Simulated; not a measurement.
**AgI: converging an optical spectrum**

Numerical settings are varied one series at a time, to find where the response of AgI stops changing and what that costs.

Method: DFT, PBE, plane-wave PAW, default files, scalar-relativistic, independent-particle optical response without local fields.

The database entry behind the starting cell differs from later determinations by our own check (about 0.3 % short), so it need not match the best structure at ambient conditions.

## 1. The structure

Symmetry: F-43m, No. 216, cubic system. Conventional cell: a = 6.473 Å, b = 6.473 Å, c = 6.473 Å, α = 90.00°, β = 90.00°, γ = 90.00°. Nearest to I lie 4 Ag at 2.80 Å. Nearest to Ag lie 4 I at 2.80 Å. Farther neighbours and most contacts between anions are not listed.

## 2. Ground state and bands

First the ground state: is it a metal or has it a gap?

Input file input.yaml:

```yaml
crystal:
  lattice:
    - [0.0, 3.2365, 3.2365]
    - [3.2365, 0.0, 3.2365]
    - [3.2365, 3.2365, 0.0]
  atoms:
    - { symbol: I, position: [0.75, 0.75, 0.75] }
    - { symbol: Ag, position: [0.0, 0.0, 0.0] }
kpoints:
  mp_grid: { grid: [6, 6, 6] }
  band_path:
    path:
      - [[0.0, 0.0, 0.0], [0.5, 0.0, 0.5], [0.5, 0.25, 0.75], [0.375, 0.375, 0.75], [0.0, 0.0, 0.0], [0.5, 0.5, 0.5], [0.625, 0.25, 0.625], [0.5, 0.25, 0.75], [0.5, 0.5, 0.5], [0.375, 0.375, 0.75]]
      - [[0.625, 0.25, 0.625], [0.5, 0.0, 0.5]]
    npoints: 5
scf:
  occupations: { method: fermi_dirac, width: 0.05 }
  n_extra_bands: 6
hamiltonian:
  xc: pbe
  pseudopotentials: { kind: paw }
output:
  forces: true
  stress: true
  populations: true
  write_bands: true
```

The run is started by

```console
dft run input.yaml --threads 4 --pin off --max-ram 8192MiB --backend cpu --events-out ev --progress --plain --runs-dir out
```

Output:

```text
[...]
Crystal: 2 atoms, lattice volume = 67.804 Å³
Basis set: ecut = 420 eV, 1363 PW (Γ), exchange–correlation on 64×64×64 points (8 copies of the dense FFT grid, shifted against one another)
Bands: 24, of which v1, the nominal top of the filled ones, is band 18 counted from 1 (17 counted from 0)
[...]
Space group: F-43m (ITA 216), of the structure as read, at distance tolerance 4.1e-5 Å
k-points: 16 of 216 (time reversal used)
[...]
preconditioner: auto → none  [insulator: Δε(μ)=1.337 eV  Ē_g=11.066 eV  σ=0.050 eV  W_gap=1.00  n_scr=14 (ndim 8)  ℏωp=19.1 eV  f_vac=0.216  D(μ)=0.00/eV (n_scr^D=0)  ε∞_Penn≈4.0]
[...]
SCF 1 converged in 6 iterations: F = -15103.973895 eV  dr2 = 8.87e-9
[...]
SCF converged after 6 iterations
Free energy (F): -15103.973895 eV
[...]
Fermi energy:    7.657890 eV
[...]
```

Wall time 1.5 s (4 threads of Arm Neoverse V2, shared host); peak memory 0.36 GiB.

There is a gap, 1.34 eV on the path, so no carriers' term is needed. The cell is left with a pressure of 2.2 GPa, as it stands unrelaxed at this level.

## 3. Spectrum

With the density converged, the vertical transitions are summed over the zone.

input.yaml, the sections that differ from step 2:

```yaml
kpoints:
  mp_grid: { grid: [6, 6, 6] }
scf:
  occupations: { method: fixed }
output:
  optics:
    e_range: [0, 15]
    de: 0.05
    sigma: 0.15
    nscf_kmesh: { grid: [10, 10, 10] }
    bands: { spectra_wanted_up_to: 15 }
# crystal, hamiltonian: as in step 2
```

Output:

```text
[...]
Crystal: 2 atoms, lattice volume = 67.804 Å³
Basis set: ecut = 420 eV, 1363 PW (Γ)
Bands: 22, of which v1, the nominal top of the filled ones, is band 18 counted from 1 (17 counted from 0)
[...]
k-points: 16 of 216 (time reversal used)
[...]
SCF 1 converged in 8 iterations: F = -15103.973897 eV  dr2 = 4.85e-12
[...]
SCF converged after 8 iterations
Free energy (F): -15103.973897 eV
[...]
Fermi energy:    6.957864 eV
[...]
(head of the table of spectra)
# eps_inf(xx yy zz) = 5.759925 5.759925 5.759925
# eps_inf_bands = all
# eps_inf_summed_bands(xx yy zz) = 5.615199 5.615199 5.615199
# eps_inf_completed(xx yy zz) = 5.759925 5.759925 5.759925
# k_sum = mesh_cells
# eps2_relative_error = 0.0006
# eps_inf_relative_error = 0.0037
# f_sum_n_eff(xx yy zz) = 16.919088 16.919088 16.919088 of n_electrons = 36.000000
# f_sum_n_eff_momentum_only(xx yy zz) = 9.830356 9.830356 9.830356
# n_bands = 41
# n_bands_set_by = photon_energy
# valid_up_to_ev = 23.648872
# evaluated_top_ev = 117.250000
# all_electron_strengths = true
# band_completion = completed
# lanczos_steps = 8
# wanted_up_to_ev = 15.000000
# change_inside_cells = 0.0003 (estimated)
```

Run time: 12 s. Hardware: 4 threads; peak memory 0.8 GiB.

Table of Im ε, any direction by photon energy; read off at these points:

```csv
photon energy (eV),"Im ε, any direction"
1.00,2.1e-4
1.50,0.667
2.00,1.14
2.50,1.40
3.00,1.91
3.50,3.90
3.60,4.14
4.00,3.48
4.50,3.04
5.00,3.57
5.50,9.41
6.00,5.60
6.50,9.33
7.00,8.38
7.50,5.44
8.00,5.02
8.50,2.74
9.00,2.14
9.50,2.76
10.00,1.95
10.50,2.03
11.00,1.28
11.50,1.07
12.00,1.03
12.50,0.823
13.00,0.923
13.50,0.846
14.00,0.959
14.50,1.02
15.00,1.35
```

## 4. K-mesh of the sum at mesh points

A plain sum over mesh points converges slowly, because sharp features of the joint density of states are sampled at few places.

Edit input.yaml of step 3 so:

```diff
@@ -20,3 +20,4 @@
     sigma: 0.15
-    nscf_kmesh: { grid: [10, 10, 10] }
+    nscf_kmesh: { grid: [4, 4, 4] }
+    kdotp_interpolation: "off"
     bands: { spectra_wanted_up_to: 15 }
```

The other runs of the series differ from it in this setting alone.

```csv
k-mesh of the sum at mesh points,"electronic dielectric constant ε∞, mean over x, y and z (by symmetry where fewer were run)",against the last (%),curve against the last (%),time,memory (GiB)
4×4×4,7.445,+29.26,63.2,2.5 s,0.34
5×5×5,6.497,+12.79,47.3,2.9 s,0.35
7×7×7,5.932,+2.99,24.6,3.9 s,0.36
9×9×9,5.807,+0.82,15.4,5.6 s,0.41
12×12×12,5.767,+0.13,8.0,9.5 s,0.53
16×16×16,5.76,+0.00,0.0,18 s,0.77
```

The curve's departure is the area between Im ε of a run and of the last, over the area under the last, as far as both reach. Times are for 4 threads of Arm Neoverse V2, shared host.

The Im ε has structure finer than the step of the table below, so its rows give means over 0.25 eV, whole bins alone (the curve runs from 0 to 15 eV). Peaks (eV: height): 4×4×4 1.350: 11.9, 3.000: 15.4, 3.500: 6.50, 4.550: 8.41, 5.150: 20.2, 6.600: 15.8, 7.850: 6.61; 9×9×9 3.300: 4.14, 3.850: 5.49, 4.750: 4.59, 5.500: 10.8, 6.650: 9.91, 7.800: 6.81, 9.600: 3.35; 16×16×16 3.700: 4.28, 5.450: 10.1, 6.550: 10.0.

The runs together. Table of Im ε by photon energy; means over each step:

```csv
photon energy (eV),4×4×4,9×9×9,16×16×16
0.75,1.6e-4,1.4e-5,0
1.00,0.339,0.0298,0.00532
1.25,7.62,0.669,0.142
1.50,4.67,0.413,0.628
1.75,0.0620,0.590,0.943
2.00,0,1.88,1.23
2.25,0,0.922,1.13
2.50,0.0103,1.33,1.51
2.75,2.77,1.59,1.52
3.00,12.2,1.80,1.96
3.25,2.66,3.63,2.62
3.50,5.13,2.30,3.73
3.75,0.779,4.20,4.01
4.00,0.106,4.50,3.45
4.25,2.65,2.51,3.17
4.50,7.13,2.51,3.13
4.75,2.46,4.23,2.95
5.00,10.0,3.40,3.94
5.25,13.9,6.25,6.79
5.50,4.48,9.81,9.26
5.75,4.46,6.19,6.59
6.00,1.50,6.31,5.71
6.25,3.84,5.91,5.91
6.50,12.2,8.28,9.06
6.75,11.3,9.47,8.42
7.00,6.63,7.68,8.32
7.25,1.96,6.44,6.49
7.50,4.91,5.45,5.73
7.75,5.62,6.30,5.69
8.00,4.62,4.99,5.07
8.25,3.29,3.24,3.72
8.50,3.87,3.26,2.69
8.75,4.20,2.29,2.16
9.00,3.78,1.82,2.19
9.25,3.10,2.20,2.50
9.50,2.45,3.03,2.67
9.75,2.54,2.36,2.32
10.00,1.74,1.83,1.99
10.25,2.01,1.97,1.91
10.50,1.69,2.18,2.07
10.75,1.26,1.61,1.63
11.00,1.41,1.18,1.38
11.25,1.41,1.35,1.09
11.50,1.42,0.923,1.04
11.75,0.488,1.02,1.17
12.00,0.396,1.15,1.00
12.25,0.706,0.860,0.892
12.50,0.935,0.932,0.861
12.75,0.397,0.940,0.855
13.00,0.753,0.765,0.935
13.25,0.840,0.764,0.850
13.50,1.43,0.995,0.857
13.75,1.21,0.943,0.889
14.00,1.10,0.853,0.990
14.25,1.01,0.963,0.935
14.50,1.10,1.13,1.07
14.75,1.09,1.17,1.16
```

From 9×9×9 on, the result stays within 1 % of the last run, at 32 % of its time. The curve still moves by 8 % between the last two runs.

## 5. K-mesh with k·p interpolation

Interpolation inside the mesh's cells should converge on much coarser meshes.

Edit input.yaml of step 4 so:

```diff
@@ -21,3 +21,2 @@
     nscf_kmesh: { grid: [4, 4, 4] }
-    kdotp_interpolation: "off"
     bands: { spectra_wanted_up_to: 15 }
```

The other runs of the series differ from it in this setting alone.

```csv
k-mesh with k·p interpolation,"electronic dielectric constant ε∞, mean over x, y and z (by symmetry where fewer were run)",against the last (%),main peak (eV),curve against the last (%),time,memory (GiB)
4×4×4,5.762,+0.05,5.44,0.2,3.6 s,0.57
6×6×6,5.76,+0.01,5.44,0.1,6.1 s,0.62
8×8×8,5.76,+0.01,5.44,0.0,10 s,0.73
10×10×10,5.76,+0.01,5.44,0.0,12 s,0.8
14×14×14,5.76,+0.00,5.44,0.0,22 s,1.1
```

Times are for 4 threads of Arm Neoverse V2, shared host.

The runs together. The Im ε by photon energy; read off at these points:

```csv
photon energy (eV),4×4×4,8×8×8 = 14×14×14
1.00,2.4e-4,2.0e-4
1.50,0.656,0.668
2.00,1.14,1.14
2.50,1.41,1.40
3.00,1.89,1.90
3.50,3.89,3.90
3.60,4.14,4.14
4.00,3.49,3.48
4.50,3.05,3.04
5.00,3.57,3.57
5.50,9.42,9.42
6.00,5.62,5.61
6.50,9.32,9.33
7.00,8.40,8.38
7.50,5.44,5.44
8.00,5.03,5.03
8.50,2.74,2.74
9.00,2.15,2.14
9.50,2.77,2.76
10.00,1.94,1.95
10.50,2.04,2.03
11.00,1.28,1.28
11.50,1.07,1.07
12.00,1.03,1.03
12.50,0.828,0.824
13.00,0.925,0.923
13.50,0.849,0.847
14.00,0.962,0.959
14.50,1.03,1.02
15.00,1.35,1.35
```

Even the cheapest run, 4×4×4, lies within 1 % of the last. The whole curve is within 5 % from 4×4×4 on.

## 6. Number of bands

Each empty band adds transitions at higher energy and a little to the static response.

Edit input.yaml of step 5 so:

```diff
@@ -20,3 +20,3 @@
     sigma: 0.15
-    nscf_kmesh: { grid: [4, 4, 4] }
-    bands: { spectra_wanted_up_to: 15 }
+    nscf_kmesh: { grid: [10, 10, 10] }
+    bands: { spectra_wanted_up_to: 6 }
```

The other runs of the series differ from it in this setting alone.

```csv
number of bands,ε∞ from the summed bands alone,against the last (%),main peak (eV),time,memory (GiB)
27 bands,5.467,-4.92,5.44,9.4 s,0.74
33 bands,5.559,-3.30,5.44,11 s,0.8
41 bands,5.615,-2.33,5.44,12 s,0.8
60 bands,5.707,-0.75,5.44,16 s,0.87
93 bands,5.749,+0.00,5.44,36 s,0.96
```

Times are for 4 threads of Arm Neoverse V2, shared host.

The runs together. Im ε against photon energy; read off at these points:

```csv
photon energy (eV),27 bands = 41 bands,93 bands
1.00,2.1e-4,2.1e-4
1.20,0.0375,0.0373
1.40,0.414,0.414
1.60,0.840,0.840
1.80,1.02,1.02
2.00,1.14,1.14
2.20,1.23,1.23
2.40,1.34,1.34
2.60,1.46,1.46
2.80,1.64,1.64
3.00,1.91,1.91
3.20,2.36,2.36
3.40,3.33,3.33
3.60,4.14,4.14
3.80,3.84,3.84
4.00,3.48,3.48
4.20,3.23,3.23
4.40,3.08,3.08
4.60,3.04,3.04
4.80,3.15,3.15
5.00,3.57,3.57
5.20,5.87,5.86
5.40,9.66,9.66
5.45,9.74,9.75
5.60,8.15,8.16
5.80,6.25,6.25
6.00,5.60,5.60
6.20,5.59,5.59
6.40,7.74,7.74
6.55,9.58,9.58
6.60,9.40,9.40
6.80,8.39,8.39
7.00,8.38,8.38
7.20,6.84,6.85
```

From 60 bands on, the result stays within 1 % of the last run, at 45 % of its time. With the program's estimate for the higher bands added, the runs give 5.760 to 5.761, so the estimate removes most of this error.

## 7. Basis size

The basis has to describe filled and empty states alike.

Edit input.yaml of step 6 so:

```diff
@@ -15,2 +15,4 @@
   pseudopotentials: { kind: paw }
+basis:
+  ecutwfc: 230.0
 output:
@@ -21,2 +23,2 @@
     nscf_kmesh: { grid: [10, 10, 10] }
-    bands: { spectra_wanted_up_to: 6 }
+    bands: { spectra_wanted_up_to: 15 }
```

The other runs of the series differ from it in this setting alone.

```csv
basis size,"electronic dielectric constant ε∞, mean over x, y and z (by symmetry where fewer were run)",against the last (%),main peak (eV),curve against the last (%),time,memory (GiB)
230 eV,5.569,-3.30,5.52,8.9,7.9 s,0.77
290 eV,5.737,-0.39,5.45,1.1,9.7 s,0.78
360 eV,5.76,+0.00,5.44,0.0,10 s,0.78
420 eV,5.76,+0.01,5.44,0.0,12 s,0.8
520 eV,5.759,+0.00,5.44,0.0,16 s,0.85
670 eV,5.759,+0.00,5.44,0.0,19 s,0.93
```

Times are for 4 threads of Arm Neoverse V2, shared host.

From 290 eV on, the result stays within 1 % of the last run, at 51 % of its time. The whole curve is within 5 % from 290 eV on.

## 8. K-mesh of the static perturbation run

This series holds local fields and the functional's kernel, unlike the sums above. Perturbation theory needs no empty bands, but the field response converges with the mesh more slowly than the energy.

input.yaml, the sections that differ from step 7:

```yaml
kpoints:
  mp_grid: { grid: [4, 4, 4] }
dielectric:
  field_mesh: kpoints
# crystal, scf, hamiltonian: as in step 7
# basis: removed
# output: removed
```

The other runs of the series differ from it in this setting alone.

```csv
k-mesh of the static perturbation run,"electronic dielectric constant ε∞, mean over x, y and z (by symmetry where fewer were run)",against the last (%),time,memory (GiB)
4×4×4,4.959,-6.50,2.5 s,0.4
5×5×5,5.131,-3.25,3.7 s,0.44
6×6×6,5.224,-1.50,5.8 s,0.52
8×8×8,5.304,+0.00,12 s,0.72
```

Times are for 4 threads of Arm Neoverse V2, shared host.

The last two runs still differ by 1.5 %, so the k-mesh of the static perturbation run isn't converged to 1 % within this series.

## 9. Results

```
k-mesh of the sum at mesh points      : 9×9×9 (5.807, 5.6 s)
k-mesh with k·p interpolation         : 4×4×4 (5.762, 3.6 s)
number of bands                       : 60 bands (5.707, 16 s)
basis size                            : 290 eV (5.737, 9.7 s)
k-mesh of the static perturbation run : not converged (5.304, 12 s)
```

What this shows: Settings that hold the static response within 1 %: k-mesh of the sum at mesh points: 9×9×9; number of bands (summed bands alone): 60 bands; basis size: 290 eV; k-mesh with k·p interpolation: 4×4×4. Not converged here: k-mesh of the static perturbation run. The static response is most sensitive to the k-mesh of the sum at mesh points, where the cheapest run is off by 29.3 %. For the whole curve within 5 %: k-mesh with k·p interpolation: 4×4×4; basis size: 290 eV. Converging each setting alone doesn't prove that they hold together. Convergence concerns the numerics only. In the base spectrum excitons and phonon-assisted transitions are missing, and so are local fields; PBE gaps are as a rule too small, which pulls the onset down and ε∞ up. In the base run ε includes the program's bounded estimate of what the bands above those summed add. Spin-orbit coupling is left out although heavy atoms are present.

[Logs are printed without paths, hosts, clocks, repeated set-up lines and the standing remarks that a program may print on its own settings, such as how far it seeks lower states.]

[Hosts, paths, dates, database ids (printed as entryN), source tags and the programs' standing remarks are cut or masked in the printed files.]
